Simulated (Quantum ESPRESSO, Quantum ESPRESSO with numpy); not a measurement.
## GaP: pressure against V/V0, fitted and tested on a withheld row

System: GaP, 1 Ga and 1 P in the cell, space group F-43m. Cell as run: a = 3.839, b = 3.839, c = 3.839 Å, angles 60.0, 60.0, 60.0°, 2 atoms. From the study “GaP: band edges against volume”.

Method: DFT PBEsol, scalar-relativistic, plane waves, GBRV ultrasoft pseudopotentials (Quantum ESPRESSO 7.5). Settings shared by all rows: cutoff 45 Ry, 8×8×8 k-mesh. A parabola through the 5 volumes nearest rest with the conduction minimum at Γ–X gives dE_g/dlnV = 1.81 eV at V/V0 = 1, and the pressures give a bulk modulus of 86 GPa there, so the gap moves by -21 meV/GPa. Semilocal functionals usually give gaps that are too small, and light masses that are too light along with them. Spin–orbit coupling is left out, which can shift and split bands of the heavier elements.

Symmetry fixes shape and sites; hole masses are thermal values and scatter by a few per cent.

The table, with one value held back:

```csv
V/V0,pressure (GPa)
0.88,14.60
0.91,10.03
0.94,6.12
0.96,3.84
0.98,1.79
1,?
1.02,-1.66
1.04,-3.11
1.06,-4.44
```

Q: Fit the rows given and predict the pressure at V/V0 = 1.

**Law.** The bulk modulus is B = −dP/d ln V, and it changes with volume, so the pressure is fitted as a parabola in u = ln(V/0.98). In symbols, P = c0 + c1 u + c2 u², with pressure in GPa.

**Fit.** Least squares on 8 rows gives c0 = 1.783, c1 = -95.6461 and c2 = 215.576.

```csv
V/V0,u,computed,fit,computed − fit
0.88,-0.10763,14.60,14.575,0.025
0.91,-0.074108,10.03,10.055,-0.025
0.94,-0.041673,6.12,6.143,-0.023
0.96,-0.020619,3.84,3.847,-0.007
0.98,0,1.79,1.783,0.007
1.02,0.040005,-1.66,-1.698,0.038
1.04,0.059423,-3.11,-3.139,0.029
1.06,0.078472,-4.44,-4.395,-0.045
```

At V = 0.98, where u = 0, the slope gives B = −dP/d ln V = 95.6 GPa. The fit crosses zero pressure at u = 0.0195, V = 0.9993.

**Prediction.** At V/V0 = 1, u = 0.020203, so the law predicts -0.061 GPa. The computed value is -0.02 GPa, 0.041 above the prediction. The row lies between fitted rows, so this is an interpolation. The miss is 1.5 times the rms residual of the fit, 0.028.

Wall times in the study that this comes from, which may hold more runs than are used here (Quantum ESPRESSO's pw.x, PBEsol, GaP, 2 atoms, cutoff 45 Ry), all on 3 MPI ranks of Intel Xeon at 2.80GHz (Skylake/Cascade Lake), shared host:

| run | k-mesh | dense mesh | runs | wall time |
| --- | --- | --- | --- | --- |
| SCF | 6×6×6 | – | 1 | 6.8 s |
| cell relaxation | 8×8×8 | – | 1 | 33 s |
| SCF | 8×8×8 | – | 10 | 7.2 to 11 s each |
| states at fixed density | 16×16×16 | 16×16×16 | 9 | 16 to 25 s each |
| bands at fixed density | – | – | 33 | 3.5 to 32 s each |

Each time is that of one step. Some steps read the files of earlier runs, which need not all be listed here.

[Launcher and loader lines and one remark on files are left out of these logs.]

[Logs are printed without paths, hosts, clocks, repeated set-up lines and the standing remarks that a program may print on its own settings, such as how far it seeks lower states.]

[Hosts, paths, dates, database ids (printed as entryN), source tags and the programs' standing remarks are cut or masked in the printed files.]
